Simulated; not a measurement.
## V_B in BP (F-43m), charge −2

One charge state (−2) of a vacancy in BP (F-43m), run in a cell of 54 host atoms with 1 B taken out.

Method: plane-wave PAW DFT, r2SCAN; relaxation and single points of a defect supercell at fixed charge in a uniform background.

## Step 1: The structure

The cell holds 53 atoms: 26 B and 27 P. Its edges and angles: a = 9.479 Å, b = 9.479 Å, c = 9.479 Å, α = 60.0°, β = 60.0°, γ = 60.0°. It derives from BP (space group F-43m). Nearest the centre at fractional (0.667, 0.333, 0.667): P22 at 1.93 Å, P40 at 1.93 Å, P28 at 1.93 Å, P24 at 1.93 Å, B41 at 3.16 Å, B37 at 3.16 Å, B35 at 3.16 Å, B43 at 3.16 Å. The cell carries charge −2.

As a file:

```xyz
53
Lattice="0.0000 6.7025 6.7025 6.7025 0.0000 6.7025 6.7025 6.7025 0.0000" Properties=species:S:1:pos:R:3 pbc="T T T"
B     0.0000    0.0000    0.0000
P     3.3512    3.3512    3.3512
B     2.2342    2.2342    0.0000
P     5.5854    5.5854    3.3512
B     4.4683    4.4683    0.0000
P     7.8196    7.8196    3.3512
B     2.2342    0.0000    2.2342
P     5.5854    3.3512    5.5854
B     4.4683    2.2342    2.2342
P     7.8196    5.5854    5.5854
B     6.7025    4.4683    2.2342
P    10.0537    7.8196    5.5854
B     4.4683    0.0000    4.4683
P     7.8196    3.3512    7.8196
B     6.7025    2.2342    4.4683
P    10.0537    5.5854    7.8196
B     8.9367    4.4683    4.4683
P    12.2879    7.8196    7.8196
B     0.0000    2.2342    2.2342
P     3.3512    5.5854    5.5854
B     2.2342    4.4683    2.2342
P     5.5854    7.8196    5.5854
B     4.4683    6.7025    2.2342
P     7.8196   10.0537    5.5854
B     2.2342    2.2342    4.4683
P     5.5854    5.5854    7.8196
B     4.4683    4.4683    4.4683
P     7.8196    7.8196    7.8196
B     6.7025    6.7025    4.4683
P    10.0537   10.0537    7.8196
B     4.4683    2.2342    6.7025
P     7.8196    5.5854   10.0537
B     6.7025    4.4683    6.7025
P    10.0537    7.8196   10.0537
B     8.9367    6.7025    6.7025
P    12.2879   10.0537   10.0537
B     0.0000    4.4683    4.4683
P     3.3512    7.8196    7.8196
B     2.2342    6.7025    4.4683
P     5.5854   10.0537    7.8196
B     4.4683    8.9367    4.4683
P     7.8196   12.2879    7.8196
B     2.2342    4.4683    6.7025
P     5.5854    7.8196   10.0537
B     4.4683    6.7025    6.7025
P     7.8196   10.0537   10.0537
P    10.0537   12.2879   10.0537
B     4.4683    4.4683    8.9367
P     7.8196    7.8196   12.2879
B     6.7025    6.7025    8.9367
P    10.0537   10.0537   12.2879
B     8.9367    8.9367    8.9367
P    12.2879   12.2879   12.2879
```

Known beforehand: the electronic dielectric constant, 9.31, and the static one, 9.42, computed on the host (DFPT, PBEsol, on the r2SCAN cell), and a cell off the functional's own equilibrium shifts the ionic part.

The relaxed host is scaled by −1.5 % along all axes; the dielectric constants are those of the unstrained host.

The cell's shortest repeat is 9.5 Å.

The run is spin-polarised, with the moment locked to 3 μB.

## Step 2: Relaxing the atoms, r2SCAN

Random displacements of about 0.05 Å break the site symmetry at the start, so that the relaxation can reach a distorted minimum if there is one. Forces are taken on a 2×2×2 shifted mesh. The cell holds 2 electrons more than the neutral one, with a uniform background that keeps it neutral on the whole. The moment is locked at 3 μB to get this spin state; other moments, where tried, are runs of their own.

qm2_M3.relax/input.yaml

```yaml
crystal:
  lattice:
    - [0.0, 2.23416263, 2.23416263]
    - [2.23416263, 0.0, 2.23416263]
    - [2.23416263, 2.23416263, 0.0]
  atoms:
    - { symbol: B, position: [0.0, 0.0, 0.0] }
    - { symbol: P, position: [0.75, 0.75, 0.75] }
  supercell: [3, 3, 3]
  defects: [{ vacancy: 46 }]
total_charge: -2
basis:
  ecutwfc: 500
  xc_grid: 2
hamiltonian:
  xc: r2scan
  pseudopotentials: { kind: paw, paw: { folder: soft_1 } }
kpoints:
  mp_grid: { grid: [2, 2, 2], shift: [0.5, 0.5, 0.5] }
magnetization:
  spin_polarized: true
  initial_magnetization: 3
  spin_locking: { lock_magnetization: hard }
scf:
  occupations: { method: fixed }
  max_iter: 80
output:
  forces: true
  charged_corrections: { epsilon: 9.31, static_epsilon: 9.42 }
relax:
  f_tol: 0.02
  max_steps: 80
  random_displacement: { amplitude: 0.05, seed: 8803 }
checkpoint:
  write: "../qm2_M3.relax.run"
  compress: false
  write_wavefunctions: true
  write_every: 100000
```

Command:

```sh
> dft run input.yaml --threads 8 --pin off --max-ram 15073MiB --backend cpu --events-out ev --progress --plain --runs-dir out
```

Numbers of over 12 decimals in the logs are rounded to 6 here.

Output:

```text
[... repeated set-up lines and file paths are left out, and long positions are rounded to six places ...]
Warning: This run holds its total moment fixed (magnetization.spin_locking.lock_magnetization: hard) and mixes its density by anderson or broyden (scf.mixing.algorithm, typed or taken by auto). [...]
Engine: dft, x86_64-unknown-linux-gnu
Pseudopotentials: kind: paw
Pseudopotential: B, paw, valence charge 3, recommended cutoff 500 eV (meta_gga), soft_1/B.paw
Pseudopotential: P, paw, valence charge 5, recommended cutoff 500 eV (meta_gga), soft_1/P.paw
Functional definition: r2SCAN
  parameter k0 = 0.174
  parameter k1 = 0.065
  parameter a1 = 4.9479
  exchange = r2scan_x(k0 = k0, k1 = k1, a1 = a1)
  correlation = r2scan_c
Crystal: 53 atoms, lattice volume = 602.196 Å³
Basis set: ecut = 500 eV, 15353 PW (Γ), exchange–correlation on 144×144×144 points (8 copies of the dense FFT grid, shifted against one another)
Bands: 162, of which v1, the nominal top of the filled ones, is band 108 counted from 1 (107 counted from 0)
Symmetry: 1 space group operations
k-points: 4 of 8 (time reversal used)
Non-local potential: B, projectors of the file, l = 0: 2, l = 1: 2, l = 2: 1
Non-local potential: P, projectors of the file, l = 0: 2, l = 1: 2, l = 2: 1
PAW form: soft (Blöchl's): semilocal exchange-correlation on the pseudo side does not see the compensation charge
PAW frozen core: B, regenerated for the run's functional (the file was generated under x = pbe(κ = 0.804, μ = 0.219515), c = pbe(β = 0.066725))
PAW frozen core: P, regenerated for the run's functional (the file was generated under x = pbe(κ = 0.804, μ = 0.219515), c = pbe(β = 0.066725))
PAW one-centre angular grid: B, 302 points (default); XC on 223 of its mesh's 2233 points in the sphere
PAW one-centre angular grid: P, 302 points (default); XC on 160 Gauss nodes
Initial density: superposition of atomic densities (chi_scale 0.1, normalization cell)
Starting moments: Σ|m| = 3 μB on 53 of 53 sites
Initial wavefunctions: pseudopotential atomic-orbital guess
Functional: x = r2scan, c = r2scan; τ floored in thin density (d = 2e-4 eV/Å³)
SCF iter   1: F=—  HF=-24576.645642 eV  |F-HF|=—  |Δ(HF+E_count)|=         —  Δρ=4.50e-2 (↑4.41e-2 ↓4.50e-2)  dr2=5.10e1  dr2_τ=1.60e0  dr2_m=1.13e-1  M=3.000 μB ∫|m|=3.000 μB  β_m=1.20  ethr=3.10e-3  ⟨swp⟩=6.5  Hψ=4650  notcnv=0  defer=392
preconditioner: auto → Resta (q_TF=auto, 2.298 Å⁻¹)  ε∞=4.5  [insulator: Δε(μ)=0.034 eV  Ē_g=11.919 eV  n_scr=136 (ndim 8)  ℏωp=22.2 eV  f_vac=0.000  ε∞_Penn≈4.5]
spin=Collinear: Resta preconditioning applied to the charge; magnetization (m = ρ↑ − ρ↓) channel mixes plain (no charge-response kernel on spin).
SCF iter   2: F=—  HF=-24570.301893 eV  |F-HF|=—  |Δ(HF+E_count)|=    6.34e0  Δρ=3.06e-2 (↑3.05e-2 ↓3.06e-2)  dr2=2.29e1  dr2_τ=4.98e-2  dr2_m=1.69e-3  M=3.000 μB ∫|m|=3.004 μB  β_m=1.20  ethr=3.10e-3  ⟨swp⟩=2.0  Hψ=2140  notcnv=0  defer=407  κ⁻¹=1.0e0(r=1)
SCF iter   3: F=—  HF=-24566.590305 eV  |F-HF|=—  |Δ(HF+E_count)|=    3.71e0  Δρ=1.07e-2 (↑1.06e-2 ↓1.07e-2)  dr2=2.48e0  dr2_τ=1.08e-2  dr2_m=1.90e-3  M=3.000 μB ∫|m|=3.026 μB  β_m=1.20  ethr=3.10e-3  ⟨swp⟩=2.4  Hψ=1829  notcnv=0  defer=411  κ⁻¹=6.9e-2(r=2)
SCF iter   4: F=—  HF=-24566.495364 eV  |F-HF|=—  |Δ(HF+E_count)|=   9.49e-2  Δρ=5.28e-3 (↑5.25e-3 ↓5.28e-3)  dr2=6.77e-1  dr2_τ=2.23e-3  dr2_m=2.19e-4  M=3.000 μB ∫|m|=3.016 μB  β_m=1.20  ethr=1.16e-3  ⟨swp⟩=3.0  Hψ=2011  notcnv=0  defer=418  κ⁻¹=6.2e-3(r=3)
SCF iter   5: F=—  HF=-24566.465285 eV  |F-HF|=—  |Δ(HF+E_count)|=   3.01e-2  Δρ=9.91e-4 (↑9.33e-4 ↓9.91e-4)  dr2=1.37e-2  dr2_τ=3.94e-4  dr2_m=5.60e-4  M=3.000 μB ∫|m|=3.008 μB  β_m=1.20  ethr=3.15e-4  ⟨swp⟩=3.0  Hψ=1843  notcnv=0  defer=419  κ⁻¹=2.3e-4(r=4)
SCF iter   6: F=—  HF=-24566.470909 eV  |F-HF|=—  |Δ(HF+E_count)|=   5.62e-3  Δρ=6.90e-4 (↑6.90e-4 ↓6.89e-4)  dr2=6.17e-3  dr2_τ=1.85e-4  dr2_m=1.31e-5  M=3.000 μB ∫|m|=3.012 μB  β_m=1.20  ethr=6.38e-6  ⟨swp⟩=3.1  Hψ=1656  notcnv=0  defer=420  κ⁻¹=9.7e-5(r=5)
SCF iter   7: F=—  HF=-24566.473465 eV  |F-HF|=—  |Δ(HF+E_count)|=   2.56e-3  Δρ=2.74e-4 (↑2.74e-4 ↓2.74e-4)  dr2=7.97e-4  dr2_τ=2.30e-5  dr2_m=2.59e-5  M=3.000 μB ∫|m|=3.013 μB  β_m=1.20  ethr=2.87e-6  ⟨swp⟩=3.0  Hψ=2247  notcnv=0  defer=420  κ⁻¹=2.2e-5(r=6)
SCF iter   8: F=—  HF=-24566.474089 eV  |F-HF|=—  |Δ(HF+E_count)|=   6.24e-4  Δρ=1.23e-4 (↑1.21e-4 ↓1.23e-4)  dr2=2.39e-4  dr2_τ=2.75e-6  dr2_m=1.34e-6  M=3.000 μB ∫|m|=3.012 μB  β_m=1.20  ethr=3.71e-7  ⟨swp⟩=2.0  Hψ=1608  notcnv=0  defer=420  κ⁻¹=4.3e-6(r=7)
SCF iter   9: F=—  HF=-24566.474209 eV  |F-HF|=—  |Δ(HF+E_count)|=   1.19e-4  Δρ=2.57e-5 (↑2.53e-5 ↓2.57e-5)  dr2=8.45e-6  dr2_τ=2.29e-7  dr2_m=6.99e-7  M=3.000 μB ∫|m|=3.012 μB  β_m=1.20  ethr=1.11e-7  ⟨swp⟩=3.0  Hψ=1936  notcnv=0  defer=420  κ⁻¹=5.5e-7(r=8)
SCF iter  10: F=-24566.474210 eV  HF=-24566.474213 eV  |F-HF|=2.67e-6  |Δ(HF+E_count)|=   4.63e-6  Δρ=1.02e-5 (↑1.02e-5 ↓1.02e-5)  dr2=1.61e-6  dr2_τ=1.56e-7  dr2_m=2.65e-8  M=3.000 μB ∫|m|=3.012 μB  ethr=3.93e-9  ⟨swp⟩=5.0  Hψ=3259  notcnv=0
SCF 1 converged in 10 iterations: F = -24566.474210 eV  dr2 = 1.61e-6
  greatest PAW one-centre occupation: 0.793 electrons in one spin orbital (limit 2), on the P atom at site 23 (counted from 0), in its partial waves of l = 0
relax step   1: F+E_penalty+E_count = -24566.47421049 eV  Δ(F+E_penalty+E_count) = +0.000e0 eV  max|allowed force component| = 1.730e0 eV/Å  Δτ_max = 0.0000 Å  (10 SCF iters, dr2 threshold 1.00e-5 eV, accepted)
[... the SCF cycles and remarks between the steps are left out from here to the last step ...]
relax step   2: F+E_penalty+E_count = -24567.47624192 eV  Δ(F+E_penalty+E_count) = -1.002e0 eV  max|allowed force component| = 8.877e-1 eV/Å  Δτ_max = 0.1031 Å  (7 SCF iters, dr2 threshold 1.00e-4 eV, accepted)
relax step   3: F+E_penalty+E_count = -24567.74238494 eV  Δ(F+E_penalty+E_count) = -2.661e-1 eV  max|allowed force component| = 4.304e-2 eV/Å  Δτ_max = 0.0391 Å  (6 SCF iters, dr2 threshold 4.92e-5 eV, accepted)
relax step   4: F+E_penalty+E_count = -24567.74238967 eV  Δ(F+E_penalty+E_count) = -4.724e-6 eV  max|allowed force component| = 4.268e-2 eV/Å  Δτ_max = 0.0000 Å  (6 SCF iters, accepted)
relax step   5: F+E_penalty+E_count = -24567.74267537 eV  Δ(F+E_penalty+E_count) = -2.857e-4 eV  max|allowed force component| = 4.010e-2 eV/Å  Δτ_max = 0.0124 Å  (8 SCF iters, accepted)
relax step   6: F+E_penalty+E_count = -24567.74340319 eV  Δ(F+E_penalty+E_count) = -7.278e-4 eV  max|allowed force component| = 3.585e-3 eV/Å  Δτ_max = 0.0059 Å  (5 SCF iters, dr2 threshold 1.42e-6 eV, accepted)
[...]
SCF iter   1: F=—  HF=-24567.743408 eV  |F-HF|=—  |Δ(HF+E_count)|=         —  Δρ=2.11e-5 (↑2.11e-5 ↓1.26e-5)  dr2=5.74e-6  dr2_τ=4.34e-7  dr2_m=4.97e-7  M=3.000 μB ∫|m|=3.008 μB  β_m=1.20  ethr=2.46e-8  ⟨swp⟩=4.5  Hψ=2562  notcnv=0  defer=420
SCF iter   2: F=—  HF=-24567.743412 eV  |F-HF|=—  |Δ(HF+E_count)|=   3.98e-6  Δρ=1.69e-5 (↑1.69e-5 ↓1.03e-5)  dr2=4.72e-6  dr2_τ=6.17e-9  dr2_m=1.44e-7  M=3.000 μB ∫|m|=3.008 μB  β_m=1.20  ethr=2.67e-9  ⟨swp⟩=2.0  Hψ=2220  notcnv=0  defer=420  κ⁻¹=1.0e0(r=1)
SCF iter   3: F=—  HF=-24567.743413 eV  |F-HF|=—  |Δ(HF+E_count)|=   8.82e-7  Δρ=1.16e-5 (↑1.16e-5 ↓8.95e-6)  dr2=2.94e-6  dr2_τ=2.68e-9  dr2_m=1.42e-8  M=3.000 μB ∫|m|=3.008 μB  β_m=1.20  ethr=2.20e-9  ⟨swp⟩=2.0  Hψ=1776  notcnv=0  defer=420  κ⁻¹=2.2e-1(r=2)
SCF iter   4: F=—  HF=-24567.743413 eV  |F-HF|=—  |Δ(HF+E_count)|=   2.91e-7  Δρ=5.80e-6 (↑2.96e-6 ↓5.80e-6)  dr2=4.38e-7  dr2_τ=1.47e-9  dr2_m=1.67e-8  M=3.000 μB ∫|m|=3.008 μB  β_m=1.20  ethr=1.37e-9  ⟨swp⟩=2.0  Hψ=1776  notcnv=0  defer=420  κ⁻¹=3.3e-2(r=3)
SCF iter   5: F=—  HF=-24567.743413 eV  |F-HF|=—  |Δ(HF+E_count)|=   2.61e-7  Δρ=1.40e-6 (↑1.40e-6 ↓1.32e-6)  dr2=3.65e-8  dr2_τ=1.36e-10  dr2_m=8.48e-10  M=3.000 μB ∫|m|=3.008 μB  β_m=1.20  ethr=4.65e-11  ⟨swp⟩=3.2  Hψ=4375  notcnv=0  κ⁻¹=2.7e-3(r=4)
SCF iter   6: F=-24567.743413 eV  HF=-24567.743413 eV  |F-HF|=2.42e-9  |Δ(HF+E_count)|=   1.50e-8  Δρ=7.54e-7 (↑7.27e-7 ↓7.54e-7)  dr2=1.00e-8  dr2_τ=4.94e-11  dr2_m=3.00e-10  M=3.000 μB ∫|m|=3.008 μB  ethr=1.70e-11  ⟨swp⟩=4.0  Hψ=2954  notcnv=0
SCF 10 converged in 6 iterations: F = -24567.743413 eV  dr2 = 1.00e-8
relax step  10: F+E_penalty+E_count = -24567.74341326 eV  Δ(F+E_penalty+E_count) = -3.252e-6 eV  max|allowed force component| = 1.352e-3 eV/Å  Δτ_max = 0.0003 Å  (6 SCF iters, accepted)
NSCF: frozen V_eff on 4 k-points
the band table was solved once a step of the walk had ended and its energy, with any forces and stress, was formed, with the checks that follow a solve (7969 applications of the Hamiltonian). They found nothing against the state; [...]
iter 1 solved again at ethr=4.64e-12 eV; its pass at ethr=3.10e-3 eV (dr2=9.98e-9 eV) is discarded
SCF iter   1: F=—  HF=-24567.743413 eV  |F-HF|=—  |Δ(HF+E_count)|=         —  Δρ=7.55e-7 (↑7.27e-7 ↓7.55e-7)  dr2=9.99e-9  dr2_τ=4.94e-11  dr2_m=2.99e-10  M=3.000 μB ∫|m|=3.008 μB  β_m=1.20  ethr=4.64e-12  ⟨swp⟩=1.0  Hψ=3624  notcnv=0
SCF iter   2: F=-24567.743413 eV  HF=-24567.743413 eV  |F-HF|=3.18e-9  |Δ(HF+E_count)|=   1.51e-9  Δρ=6.12e-7 (↑6.12e-7 ↓5.27e-7)  dr2=6.41e-9  dr2_τ=2.22e-11  dr2_m=7.50e-11  M=3.000 μB ∫|m|=3.008 μB  ethr=4.64e-12  ⟨swp⟩=2.5  Hψ=2192  notcnv=0
SCF 11 converged in 2 iterations: F = -24567.743413 eV  dr2 = 6.41e-9
NSCF: frozen V_eff on 4 k-points
the band table was solved once a step of the walk had ended and its energy, with any forces and stress, was formed, with the checks that follow a solve (4819 applications of the Hamiltonian). They found nothing against the state; [...]
SCF converged after 2 iterations
Stability not checked: this state was not tested for a lower state beside it, because the mixer in use, unlike msr1, does not test its closes by its own steps (another_mixer; see scf.mixing.algorithm and scf.lower_state_search)
Magnetization: 3.0000 μB (109.0000 up, 106.0000 down)
Absolute magnetization: 3.0093 μB (∫|ρ↑−ρ↓|, with the PAW one-centre terms)
Spin contamination: 0.0096 ħ² per cell (⟨S²⟩ above its minimum at these occupations)
Per-site moments (μB) at R_I (Å): [(0.00625378, 0.797570), (0.027060, 0.797394), (0.00610305, 0.797686), [... 50 left out ...]
Free energy (F): -24567.743413 eV
Harris-Foulkes:  -24567.743413 eV  (|F-HF|=3.18e-9)
Internal energy: -24567.743413 eV  (E = F + TS)
E sigma→0 (E₀):  -24567.743413 eV
Fermi energy:    10.909069 (↑ 11.429058, ↓ 10.154672) eV
--- Per-component energies (eV) ---
  E_band       = 589.181118
  E_kinetic    = 3296.364390
  E_local      = -1581.808658  (includes V_loc(G=0)·N_el)
  E_nonlocal   = 1054.354938
  E_hartree    = 459.669027
  E_xc         = -2746.859379
  E_vxc        = -2955.859830  (∫ρ·V_xc dr)
  E_paw        = -17356.837712  (= ΣΔE_a)
  E_vpaw       = -277.675822  (= ΣTr[D̂ρ^β])
  E_aug_tail   = 0.000007  (compensation charges beyond the density's cutoff)
  E_vtau       = 134.468041  (kinetic-family band-sum trace: ∫τ·v_τ [+ j·A + Jᵃ·Aᵃ] dr)
  E_ewald      = -7689.693788
  E_core_change = -2.932238  (= ΣΔE_core)
  E_smearing   = -0.000000  (= −TS)
  E_closure    = 0.000000  (closes the sum)
  E_deformation_potential = -33.549000  (in the stress; not in F)
  Σ components = -24567.743413   (vs F -24567.743413, Δ=0.00e0)
--- Forces (eV/Å), atoms counted from 1 ---
  atom   1  B     -0.00023188     0.00021524     0.00066352
  atom   2  P      0.00027070    -0.00039179    -0.00050587
  [... 2 atoms left out ...]
  atom   5  B      0.00046407    -0.00016290    -0.00011231
  [... 5 atoms left out ...]
  atom  11  B      0.00055116    -0.00008398     0.00020692
  [... 10 atoms left out ...]
  atom  22  P     -0.00094797     0.00042176    -0.00032633
  [... 1 atom left out ...]
  atom  24  P      0.00032518    -0.00052401     0.00065976
  atom  25  B      0.00104257    -0.00033828    -0.00005462
  [... 2 atoms left out ...]
  atom  28  P      0.00082295     0.00009161    -0.00134726
  [... 6 atoms left out ...]
  atom  35  B     -0.00079031     0.00037328     0.00102260
  [... 4 atoms left out ...]
  atom  40  P     -0.00047816    -0.00053807    -0.00046358
  [... 2 atoms left out ...]
  atom  43  B      0.00011310    -0.00005644    -0.00050823
  [... 8 atoms left out ...]
  atom  52  B     -0.00004732     0.00049107     0.00046626
  [... 1 atom left out ...]
  max |Σ_I F_I| component: 1.89e-3 eV/Å
--- Charged-cell corrections in eV (Makov–Payne, q = -2.000 e, ε = 9.420) ---
  F (periodic)     = -24567.743413  (uncorrected; the corrections below are reported, never added to it)
  E_corr1          = +1.045662  (monopole, q²α_M/2εL)
  F Makov-Payne    = -24566.697752  (F + E_corr1; no measured alignment; for a localised charge, not one spread in a band: unchecked)
  no potential alignment in this run, which stands beside a crystal: run the host's input off dft write-host-input, and read the two finished runs by dft place-levels (neither reads a slab, a wire or a sheet, whose cell leaves a vacuum)
--- Band table (eV; the first three rows and the last of 8) ---
  k-point 0 ↑: bands = ["-6.9106", "-5.8434", "-5.1831", "-5.1821", [... 154 left out ...] "15.9938", "16.2894", "16.2929", "16.3666"]
  k-point 1 ↑: bands = ["-6.5607", "-6.1911", "-5.8375", "-5.5115", [... 154 left out ...] "16.1529", "16.2759", "16.3727", "16.4343"]
  [... further k-points left out ...]
--- Relaxed structure (10 steps of the walk, 10 accepted, 0 SCFs on fresh bases) ---
  F+E_penalty+E_count = -24567.74341326 eV   max|allowed force component| = 1.352e-3 eV/Å
  atoms:
    - { symbol: B, position: [-0.000342, 5.4128314294702725e-5, 0.000617] }
    - { symbol: P, position: [0.250030, 0.249537, 0.250379] }
    [... 2 atoms left out ...]
    - { symbol: B, position: [-0.001165, 0.001896, 0.666811] }
    [... 5 atoms left out ...]
    - { symbol: B, position: [-0.000776, 0.332575, 0.666708] }
    [... 10 atoms left out ...]
    - { symbol: P, position: [0.584304, 0.250683, 0.585201] }
    [... 1 atom left out ...]
    - { symbol: P, position: [0.585529, 0.251614, 0.911210] }
    - { symbol: B, position: [0.335596, 0.332336, -0.000387] }
    [... 2 atoms left out ...]
    - { symbol: P, position: [0.585642, 0.576834, 0.585990] }
    [... 6 atoms left out ...]
    - { symbol: B, position: [0.335332, 0.665262, 0.666909] }
    [... 4 atoms left out ...]
    - { symbol: P, position: [0.910493, 0.252099, 0.585918] }
    [... 2 atoms left out ...]
    - { symbol: B, position: [0.666249, 0.332406, -0.000171] }
    [... 8 atoms left out ...]
    - { symbol: B, position: [0.666076, 0.665540, 0.666875] }
    [... 1 atom left out ...]
```

It took 3.9 min on 8 threads of Intel Xeon Platinum 8375C at 2.90GHz (Ice Lake), shared host; peak memory 5.3 GiB; 26 min of CPU time.

Relaxation path:

| step | energy less that of the first step (eV) | largest force component (eV/Å) |
| --- | --- | --- |
| 1 | 0.0000 | 1.7305 |
| 2 | -1.0020 | 0.8877 |
| 3 | -1.2682 | 0.0430 |
| 4 | -1.2682 | 0.0427 |
| 5 | -1.2685 | 0.0401 |
| 6 | -1.2692 | 0.0036 |
| 7 | -1.2692 | 0.0035 |
| 8 | -1.2692 | 0.0014 |
| 9 | -1.2692 | 0.0012 |
| 10 | -1.2692 | 0.0014 |

The atoms that moved most (Å, from the sites as typed, ahead of the random displacement, the mean shift of all atoms taken out):

| atom | dx | dy | dz | length |
| --- | --- | --- | --- | --- |
| P40 | 0.030 | -0.028 | -0.024 | 0.048 |
| P28 | -0.027 | 0.030 | -0.025 | 0.047 |
| P24 | -0.027 | -0.026 | 0.028 | 0.047 |
| P22 | 0.016 | 0.015 | 0.014 | 0.026 |
| B25 | -0.011 | 0.009 | 0.011 | 0.018 |
| B5 | 0.012 | -0.011 | 0.008 | 0.018 |
| B50 | 0.009 | 0.011 | -0.010 | 0.017 |
| B35 | -0.009 | 0.011 | 0.007 | 0.016 |

The largest force component ends at 0.0014 eV/Å, within the tolerance of 0.02 eV/Å. The energy fell by 1.27 eV, counted from the randomly displaced start.

The atoms nearest to the centre after the run:

```
atom  distance (Å)
 P28         1.885
 P40         1.887
 P24         1.893
 P22         1.908
 B50         3.140
 B45         3.143
  B9         3.143
 B35         3.143
  B5         3.145
 B29         3.146
 B25         3.147
 B52         3.147
 B41         3.148
 B11         3.149
 B37         3.151
 B43         3.152
```

(Part 1 of 2 ends here.)

[Logs are printed without paths, hosts, clocks, repeated set-up lines and the standing remarks that a program may print on its own settings, such as how far it seeks lower states.]

[Hosts, paths, dates, database ids (printed as entryN), source tags and the programs' standing remarks are cut or masked in the printed files.]

[A defect's name tells the site on which it was built; relaxed atoms can leave that site.]

[For some hosts the program warned that the k-mesh of the response run may be too coarse for force constants and the static dielectric constant; such warnings are not shown here.]
